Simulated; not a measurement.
# Li2Se (Fm-3m): Bi_Se, q = −1

How does the lattice of Li2Se (Fm-3m) respond to Bi_Se at charge −1, and which states lie at the filling edge? The model is a cell of 48 host atoms with 1 Se taken out and 1 Bi put in.

Method: plane-wave PAW DFT, PBE; relaxation of all atoms of a supercell at fixed charge in a uniform background; PAW set soft_1.

## Step 1: The starting structure

The cell holds 48 atoms: 32 Li, 15 Se and 1 Bi. Cell: a = 10.404 Å, b = 10.404 Å, c = 10.404 Å, α = 109.5°, β = 109.5°, γ = 109.5°. It derives from Li2Se (space group Fm-3m). Nearest the centre at fractional (0.500, 0.250, 0.250): Bi42 at 0.00 Å, Li25 at 2.60 Å, Li22 at 2.60 Å, Li26 at 2.60 Å, Li11 at 2.60 Å, Li10 at 2.60 Å, Li5 at 2.60 Å, Li31 at 2.60 Å. The cell carries charge −1.

The host's dielectric constants go in as inputs: 4.40 for the electrons alone, 8.24 with the ions, computed on the host (DFPT, PBEsol).

The cell's shortest repeat is 10.4 Å.

## Step 2: Relaxing the atoms, PBE

Random displacements of about 0.05 Å break the site symmetry at the start, so that the relaxation can reach a distorted minimum if there is one. Forces are taken at the zone centre alone. The cell holds 1 electron more than the neutral one, with a uniform background that keeps it neutral on the whole.

Contents of qm1.relax/input.yaml:

```yaml
crystal:
  lattice:
    - [-6.00652485, 6.00652485, 6.00652485]
    - [6.00652485, -6.00652485, 6.00652485]
    - [6.00652485, 6.00652485, -6.00652485]
  atoms:
    - { symbol: Li, position: [0.0, 0.0, 0.25] }
    - { symbol: Li, position: [0.0, 0.25, 0.0] }
    - { symbol: Li, position: [0.0, 0.5, 0.75] }
    - { symbol: Li, position: [0.0, 0.75, 0.5] }
    - { symbol: Li, position: [0.25, 0.0, 0.0] }
    - { symbol: Li, position: [0.25, 0.25, 0.75] }
    - { symbol: Li, position: [0.25, 0.5, 0.5] }
    - { symbol: Li, position: [0.25, 0.75, 0.25] }
    - { symbol: Li, position: [0.5, 0.0, 0.75] }
    - { symbol: Li, position: [0.5, 0.25, 0.5] }
    - { symbol: Li, position: [0.5, 0.5, 0.25] }
    - { symbol: Li, position: [0.5, 0.75, 0.0] }
    - { symbol: Li, position: [0.75, 0.0, 0.5] }
    - { symbol: Li, position: [0.75, 0.25, 0.25] }
    - { symbol: Li, position: [0.75, 0.5, 0.0] }
    - { symbol: Li, position: [0.75, 0.75, 0.75] }
    - { symbol: Li, position: [0.0, 0.0, 0.75] }
    - { symbol: Li, position: [0.0, 0.25, 0.5] }
    - { symbol: Li, position: [0.0, 0.5, 0.25] }
    - { symbol: Li, position: [0.0, 0.75, 0.0] }
    - { symbol: Li, position: [0.25, 0.0, 0.5] }
    - { symbol: Li, position: [0.25, 0.25, 0.25] }
    - { symbol: Li, position: [0.25, 0.5, 0.0] }
    - { symbol: Li, position: [0.25, 0.75, 0.75] }
    - { symbol: Li, position: [0.5, 0.0, 0.25] }
    - { symbol: Li, position: [0.5, 0.25, 0.0] }
    - { symbol: Li, position: [0.5, 0.5, 0.75] }
    - { symbol: Li, position: [0.5, 0.75, 0.5] }
    - { symbol: Li, position: [0.75, 0.0, 0.0] }
    - { symbol: Li, position: [0.75, 0.25, 0.75] }
    - { symbol: Li, position: [0.75, 0.5, 0.5] }
    - { symbol: Li, position: [0.75, 0.75, 0.25] }
    - { symbol: Se, position: [0.0, 0.0, 0.0] }
    - { symbol: Se, position: [0.0, 0.25, 0.75] }
    - { symbol: Se, position: [0.0, 0.5, 0.5] }
    - { symbol: Se, position: [0.0, 0.75, 0.25] }
    - { symbol: Se, position: [0.25, 0.0, 0.75] }
    - { symbol: Se, position: [0.25, 0.25, 0.5] }
    - { symbol: Se, position: [0.25, 0.5, 0.25] }
    - { symbol: Se, position: [0.25, 0.75, 0.0] }
    - { symbol: Se, position: [0.5, 0.0, 0.5] }
    - { symbol: Se, position: [0.5, 0.25, 0.25] }
    - { symbol: Se, position: [0.5, 0.5, 0.0] }
    - { symbol: Se, position: [0.5, 0.75, 0.75] }
    - { symbol: Se, position: [0.75, 0.0, 0.25] }
    - { symbol: Se, position: [0.75, 0.25, 0.0] }
    - { symbol: Se, position: [0.75, 0.5, 0.75] }
    - { symbol: Se, position: [0.75, 0.75, 0.5] }
  supercell: [1, 1, 1]
  defects: [{ substitution: { at: 41, symbol: Bi } }]
total_charge: -1
basis:
  ecutwfc: 420
  xc_grid: 2
hamiltonian:
  xc: pbe
  pseudopotentials: { kind: paw, paw: { folder: soft_1 } }
kpoints:
  mp_grid: { grid: [1, 1, 1] }
scf:
  occupations: { method: fixed }
  max_iter: 80
output:
  forces: true
  charged_corrections:
    epsilon: 4.4
    static_epsilon: 8.24
    defect_position: [0.5, 0.25, 0.25]
relax:
  f_tol: 0.02
  max_steps: 60
  random_displacement: { amplitude: 0.05, seed: 6280 }
checkpoint:
  write: "../qm1.relax.run"
  compress: false
  write_wavefunctions: true
  write_every: 100000
```

On the command line:

```sh
$ dft run input.yaml --threads 8 --pin off --max-ram 17899MiB --backend cpu --events-out ev --progress --plain --runs-dir out
```

Numbers of over 12 decimals in the logs are rounded to 6 here.

What it wrote:

```text
[... repeated set-up lines and file paths are left out, and long positions are rounded to six places ...]
Engine: dft, x86_64-unknown-linux-gnu
Pseudopotentials: kind: paw
Pseudopotential: Li, paw, valence charge 3, recommended cutoff 420 eV (normal), soft_1/Li.paw
Pseudopotential: Se, paw, valence charge 16, recommended cutoff 420 eV (normal), soft_1/Se.paw
Pseudopotential: Bi, paw, valence charge 15, recommended cutoff 420 eV (normal), soft_1/Bi.paw
Functional definition: PBE
  parameter kappa = 0.804
  parameter beta = 0.066725
  exchange = pbe_x(kappa = kappa, mu = beta*pi^2/3)
  correlation = pbe_c(beta = beta)
Crystal: 48 atoms, lattice volume = 866.822 Å³
Basis set: ecut = 420 eV, 16949 PW (Γ), exchange–correlation on 144×144×144 points (8 copies of the dense FFT grid, shifted against one another)
Bands: 224, of which v1, the nominal top of the filled ones, is band 176 counted from 1 (175 counted from 0)
Symmetry: 1 space group operations
k-points: 1
Non-local potential: Li, projectors of the file, l = 0: 3, l = 1: 2, l = 2: 1
Non-local potential: Se, projectors of the file, l = 0: 2, l = 1: 2, l = 2: 3, l = 3: 1
Non-local potential: Bi, projectors of the file, l = 0: 2, l = 1: 2, l = 2: 2, l = 3: 1
PAW form: soft (Blöchl's): semilocal exchange-correlation on the pseudo side does not see the compensation charge
PAW one-centre angular grid: Li, 110 points (default); XC on 96 Gauss nodes
PAW one-centre angular grid: Se, 590 points (default); XC on 64 Gauss nodes
PAW one-centre angular grid: Bi, 590 points (default); XC on 64 Gauss nodes
Initial density: superposition of atomic densities (chi_scale 0.1, normalization cell, long waves kept (reshape's long-wave potential 0.14 eV rms))
Initial wavefunctions: pseudopotential atomic-orbital guess
Functional: x = pbe(κ = 0.804, μ = 0.219515), c = pbe(β = 0.066725)
SCF iter   1: F=—  HF=-101040.265065 eV  |F-HF|=—  |Δ(HF+E_count)|=         —  Δρ=3.33e-2  dr2=1.34e1  ethr=3.10e-3  ⟨swp⟩=5.0  Hψ=631  notcnv=0  defer=44
preconditioner: auto → Resta (q_TF=auto, 2.348 Å⁻¹)  ε∞=3.0  [insulator: Δε(μ)=2.342 eV  Ē_g=10.076 eV  n_scr=200 (ndim 8)  ℏωp=14.3 eV  f_vac=0.000  ε∞_Penn≈3.0]
SCF iter   2: F=—  HF=-101037.191635 eV  |F-HF|=—  |Δ(HF+E_count)|=    3.07e0  Δρ=1.73e-2  dr2=3.24e0  ethr=3.10e-3  ⟨swp⟩=3.0  Hψ=271  notcnv=0  defer=45
SCF iter   3: F=—  HF=-101036.670760 eV  |F-HF|=—  |Δ(HF+E_count)|=   5.21e-1  Δρ=4.13e-3  dr2=2.57e-1  ethr=9.20e-4  ⟨swp⟩=3.0  Hψ=235  notcnv=0  defer=45
SCF iter   4: F=—  HF=-101036.701592 eV  |F-HF|=—  |Δ(HF+E_count)|=   3.08e-2  Δρ=1.39e-3  dr2=3.09e-2  ethr=7.31e-5  ⟨swp⟩=2.0  Hψ=414  notcnv=0  defer=46
SCF iter   5: F=—  HF=-101036.706442 eV  |F-HF|=—  |Δ(HF+E_count)|=   4.85e-3  Δρ=5.82e-4  dr2=3.74e-3  ethr=8.77e-6  ⟨swp⟩=2.0  Hψ=358  notcnv=0  defer=46
SCF iter   6: F=—  HF=-101036.712113 eV  |F-HF|=—  |Δ(HF+E_count)|=   5.67e-3  Δρ=1.40e-4  dr2=2.90e-4  ethr=1.06e-6  ⟨swp⟩=2.0  Hψ=246  notcnv=0  defer=46
SCF iter   7: F=—  HF=-101036.712778 eV  |F-HF|=—  |Δ(HF+E_count)|=   6.65e-4  Δρ=3.71e-5  dr2=1.57e-5  ethr=8.25e-8  ⟨swp⟩=2.0  Hψ=246  notcnv=0  defer=46
SCF iter   8: F=-101036.712826 eV  HF=-101036.712826 eV  |F-HF|=6.25e-8  |Δ(HF+E_count)|=   4.73e-5  Δρ=7.29e-6  dr2=6.44e-7  ethr=2.84e-9  ⟨swp⟩=4.0  Hψ=707  notcnv=0
SCF 1 converged in 8 iterations: F = -101036.712826 eV  dr2 = 6.44e-7
  greatest PAW one-centre occupation: 1.000 electrons in one spin orbital (limit 2), on the Se atom at site 37 (counted from 0), in its partial waves of l = 2
relax step   1: F+E_penalty+E_count = -101036.71282575 eV  Δ(F+E_penalty+E_count) = +0.000e0 eV  max|allowed force component| = 4.380e-1 eV/Å  Δτ_max = 0.0000 Å  (8 SCF iters, dr2 threshold 1.00e-5 eV, accepted)
[... the SCF cycles and remarks between the steps are left out from here to the last step ...]
relax step   2: F+E_penalty+E_count = -101036.90647226 eV  Δ(F+E_penalty+E_count) = -1.936e-1 eV  max|allowed force component| = 2.887e-1 eV/Å  Δτ_max = 0.1936 Å  (6 SCF iters, dr2 threshold 1.20e-5 eV, accepted)
relax step   3: F+E_penalty+E_count = -101037.07643608 eV  Δ(F+E_penalty+E_count) = -1.700e-1 eV  max|allowed force component| = 1.912e-2 eV/Å  Δτ_max = 0.0929 Å  (6 SCF iters, dr2 threshold 5.21e-6 eV, accepted)
iter 1 solved again at ethr=1.18e-10 eV; its pass at ethr=3.10e-3 eV (dr2=4.16e-7 eV) is discarded
SCF iter   1: F=—  HF=-101037.076472 eV  |F-HF|=—  |Δ(HF+E_count)|=         —  Δρ=6.07e-6  dr2=4.15e-7  ethr=1.18e-10  ⟨swp⟩=1.0  Hψ=536  notcnv=0  defer=44
SCF iter   2: F=—  HF=-101037.076436 eV  |F-HF|=—  |Δ(HF+E_count)|=   3.59e-5  Δρ=3.67e-6  dr2=1.57e-7  ethr=1.18e-10  ⟨swp⟩=2.0  Hψ=354  notcnv=0  defer=44
SCF iter   3: F=-101037.076436 eV  HF=-101037.076436 eV  |F-HF|=3.48e-8  |Δ(HF+E_count)|=   1.77e-7  Δρ=1.49e-6  dr2=3.30e-8  ethr=2.84e-11  ⟨swp⟩=4.0  Hψ=583  notcnv=0
SCF 4 converged in 3 iterations: F = -101037.076436 eV  dr2 = 3.30e-8
relax step   4: F+E_penalty+E_count = -101037.07643625 eV  Δ(F+E_penalty+E_count) = -1.658e-7 eV  max|allowed force component| = 1.912e-2 eV/Å  Δτ_max = 0.0000 Å  (3 SCF iters, accepted)
NSCF: frozen V_eff on 1 k-points
the band table was solved once a step of the walk had ended and its energy, with any forces and stress, was formed, with the checks that follow a solve (962 applications of the Hamiltonian). They found nothing against the state; [...]
SCF converged after 3 iterations
Free energy (F): -101037.076436 eV
Harris-Foulkes:  -101037.076436 eV  (|F-HF|=3.48e-8)
Internal energy: -101037.076436 eV  (E = F + TS)
E sigma→0 (E₀):  -101037.076436 eV
Fermi energy:    4.612446 eV
--- Per-component energies (eV) ---
  E_band       = -9176.130826
  E_kinetic    = 2489.410501
  E_local      = -50744.295409  (includes V_loc(G=0)·N_el)
  E_nonlocal   = -5540.205987
  E_hartree    = 25100.978294
  E_xc         = -1744.804137
  E_vxc        = -1897.045396  (∫ρ·V_xc dr)
  E_paw        = -43391.154717  (= ΣΔE_a)
  E_vpaw       = -3685.954717  (= ΣTr[D̂ρ^β])
  E_aug_tail   = 0.003538  (compensation charges beyond the density's cutoff)
  E_ewald      = -27207.008519
  E_smearing   = -0.000000  (= −TS)
  E_closure    = 0.000000  (closes the sum)
  E_deformation_potential = -12.204775  (in the stress; not in F)
  Σ components = -101037.076436   (vs F -101037.076436, Δ=0.00e0)
--- Forces (eV/Å), atoms counted from 1 ---
  atom   1  Li     0.00105896    -0.00885569    -0.00219801
  atom   2  Li     0.00517388    -0.00532858    -0.00676171
  [... 2 atoms left out ...]
  atom   5  Li     0.00428237    -0.00137395     0.00217187
  [... 4 atoms left out ...]
  atom  10  Li    -0.00055478    -0.00452538     0.00000566
  atom  11  Li    -0.00022961    -0.00163838     0.00012733
  [... 2 atoms left out ...]
  atom  14  Li     0.00276928    -0.00038157     0.00254799
  [... 7 atoms left out ...]
  atom  22  Li    -0.00491739     0.00296376    -0.00186050
  [... 2 atoms left out ...]
  atom  25  Li     0.00339527    -0.00195957     0.00145846
  atom  26  Li     0.00196352    -0.00120314    -0.00012798
  [... 4 atoms left out ...]
  atom  31  Li    -0.00082135     0.00270313    -0.00267870
  [... 10 atoms left out ...]
  atom  42  Bi     0.00244287     0.00054662     0.00165963
  atom  43  Se     0.00478926     0.00974512    -0.01106313
  [... 5 atoms left out ...]
  max |Σ_I F_I| component: 8.99e-6 eV/Å
--- Charged-cell corrections in eV (Makov–Payne, q = -1.000 e, ε = 8.240) ---
  F (periodic)     = -101037.076436  (uncorrected; the corrections below are reported, never added to it)
  E_corr1          = +0.264698  (monopole, q²α_M/2εL)
  F Makov-Payne    = -101036.811738  (F + E_corr1; no measured alignment; for a localised charge, not one spread in a band: unchecked)
  no potential alignment in this run, which stands beside a crystal: run the host's input off dft write-host-input, and read the two finished runs by dft place-levels (neither reads a slab, a wire or a sheet, whose cell leaves a vacuum)
--- Band table (eV) ---
  k-point 0: bands = ["-42.3187", "-42.3185", "-42.3166", "-42.3165", [... 216 left out ...] "10.9444", "10.9458", "10.9474", "10.9735"]
--- Relaxed structure (4 steps of the walk, 4 accepted, 0 SCFs on fresh bases) ---
  F+E_penalty+E_count = -101037.07643625 eV   max|allowed force component| = 1.912e-2 eV/Å
  atoms:
    - { symbol: Li, position: [0.001412, 0.000170, 0.250723] }
    - { symbol: Li, position: [0.001230, 0.250852, -0.000270] }
    [... 2 atoms left out ...]
    - { symbol: Li, position: [0.243523, -0.006204, -0.006479] }
    [... 4 atoms left out ...]
    - { symbol: Li, position: [0.500563, 0.250645, 0.507135] }
    - { symbol: Li, position: [0.500344, 0.507478, 0.250454] }
    [... 2 atoms left out ...]
    - { symbol: Li, position: [0.756678, 0.250351, 0.250110] }
    [... 7 atoms left out ...]
    - { symbol: Li, position: [0.243689, 0.251182, 0.250634] }
    [... 2 atoms left out ...]
    - { symbol: Li, position: [0.500266, -0.006207, 0.250150] }
    - { symbol: Li, position: [0.500576, 0.250926, -0.006184] }
    [... 4 atoms left out ...]
    - { symbol: Li, position: [0.756764, 0.507461, 0.506778] }
    [... 10 atoms left out ...]
    - { symbol: Bi, position: [0.500045, 0.250514, 0.250178] }
    - { symbol: Se, position: [0.500440, 0.504798, -0.003424] }
    [... 5 atoms left out ...]
```

Wall time 7.7 s (8 threads of Intel Xeon at 2.60GHz (Ice Lake), shared host); peak memory 1.1 GiB.

Relaxation path:

| step | energy less that of the first step (eV) | largest force component (eV/Å) |
| --- | --- | --- |
| 1 | 0.0000 | 0.4380 |
| 2 | -0.1936 | 0.2887 |
| 3 | -0.3636 | 0.0191 |
| 4 | -0.3636 | 0.0191 |

The atoms that moved most (Å, from the sites as typed, ahead of the random displacement, the mean shift of all atoms taken out):

| atom | dx | dy | dz | length |
| --- | --- | --- | --- | --- |
| Li22 | 0.044 | -0.041 | -0.039 | 0.072 |
| Li25 | -0.043 | 0.040 | -0.041 | 0.072 |
| Li5 | -0.042 | -0.040 | -0.042 | 0.071 |
| Li10 | 0.039 | 0.043 | -0.040 | 0.070 |
| Li11 | 0.041 | -0.040 | 0.040 | 0.070 |
| Li26 | -0.040 | -0.039 | 0.042 | 0.069 |
| Li14 | -0.042 | 0.039 | 0.037 | 0.068 |
| Li31 | 0.040 | 0.037 | 0.040 | 0.068 |

The largest force component ends at 0.0191 eV/Å, within the tolerance of 0.02 eV/Å. The energy fell by 0.36 eV, counted from the randomly displaced start.

Neighbours of Bi42 at the end:

```
atom  distance (Å)
 Li5         2.670
Li26         2.670
Li14         2.671
Li22         2.671
Li10         2.671
Li31         2.671
Li11         2.671
Li25         2.671
```

## Step 3: A series in cutoff

Contents of qm1.e250/input.yaml:

```yaml
crystal:
  checkpoint: "../qm1.relax.run"
  host: checkpoint
total_charge: -1
basis:
  ecutwfc: 250
  xc_grid: 2
hamiltonian:
  xc: pbe
  pseudopotentials: { kind: paw, paw: { folder: soft_1 } }
kpoints:
  mp_grid: { grid: [1, 1, 1], shift: [0.25, 0.25, 0.25] }
scf:
  occupations: { method: fixed }
  max_iter: 80
output:
  forces: true
  charged_corrections:
    epsilon: 4.4
    static_epsilon: 8.24
    defect_position: [0.5, 0.25, 0.25]
  eigenvalues: true
checkpoint:
  write: "../qm1.e250.run"
  compress: false
  write_wavefunctions: false
  write_every: 100000
```

Single points on the same structure, on Intel Xeon at 2.60GHz (Ice Lake), shared host:

```
    setting  threads  energy less the last (eV)  largest force (eV/Å)  SCF cycles   time  peak memory (GiB)
ecutwfc 250        8                     8.5910                 0.038           9  3.2 s               0.91
ecutwfc 300        8                     0.6315                 0.026          10  3.7 s                1.1
ecutwfc 350        8                     0.0349                 0.028          10  4.3 s                1.2
ecutwfc 420        8                     0.0101                 0.028          10  5.4 s                1.5
ecutwfc 500        8                     0.0043                 0.028          10  6.6 s                1.8
ecutwfc 600        8                     0.0016                 0.028           9  8.3 s                2.3
ecutwfc 750        8                     0.0000                 0.028          10   11 s                2.9
```

## Step 4: Outcome

```json
{
  "charge": "−1",
  "total moment": "none, the run has no spin polarisation",
  "energy gained in the first finished relaxation of this state as set up": "0.36 eV, from the randomly displaced start",
  "largest displacement from the ideal sites": "0.07 Å",
  "neighbours of Bi42": "Li 2.67, Li 2.67, Li 2.67, Li 2.67, Li 2.67, Li 2.67, Li 2.67, Li 2.67 Å",
  "move of Bi42 off its site": "0.00 Å"
}
```

**Reading.** At charge −1 the cell relaxes by 0.36 eV from its start (a figure that depends in part on that start) in its first finished relaxation; after the last one (PBE) atoms stand up to 0.07 Å from the ideal sites. The energy fell by 0.364 eV from the randomly displaced start; against the sites as typed, Li22 ends farthest off, by 0.07 Å, once the mean shift is taken out. The character of the states at the filling edge was not obtained, because no run with that analysis finished for this charge. What this leaves open: sampling at the zone centre alone can move energies of charged and open-shell states by tenths of an eV or more in cells of this size; PBE makes the gap too small and tends to spread out bound carriers; spin–orbit coupling, which can matter with heavy atoms, is left out.

[Logs are printed without paths, hosts, clocks, repeated set-up lines and the standing remarks that a program may print on its own settings, such as how far it seeks lower states.]

[Hosts, paths, dates, database ids (printed as entryN), source tags and the programs' standing remarks are cut or masked in the printed files.]

[A defect's name tells the site on which it was built; relaxed atoms can leave that site.]

[For some hosts the program warned that the k-mesh of the response run may be too coarse for force constants and the static dielectric constant; such warnings are not shown here.]
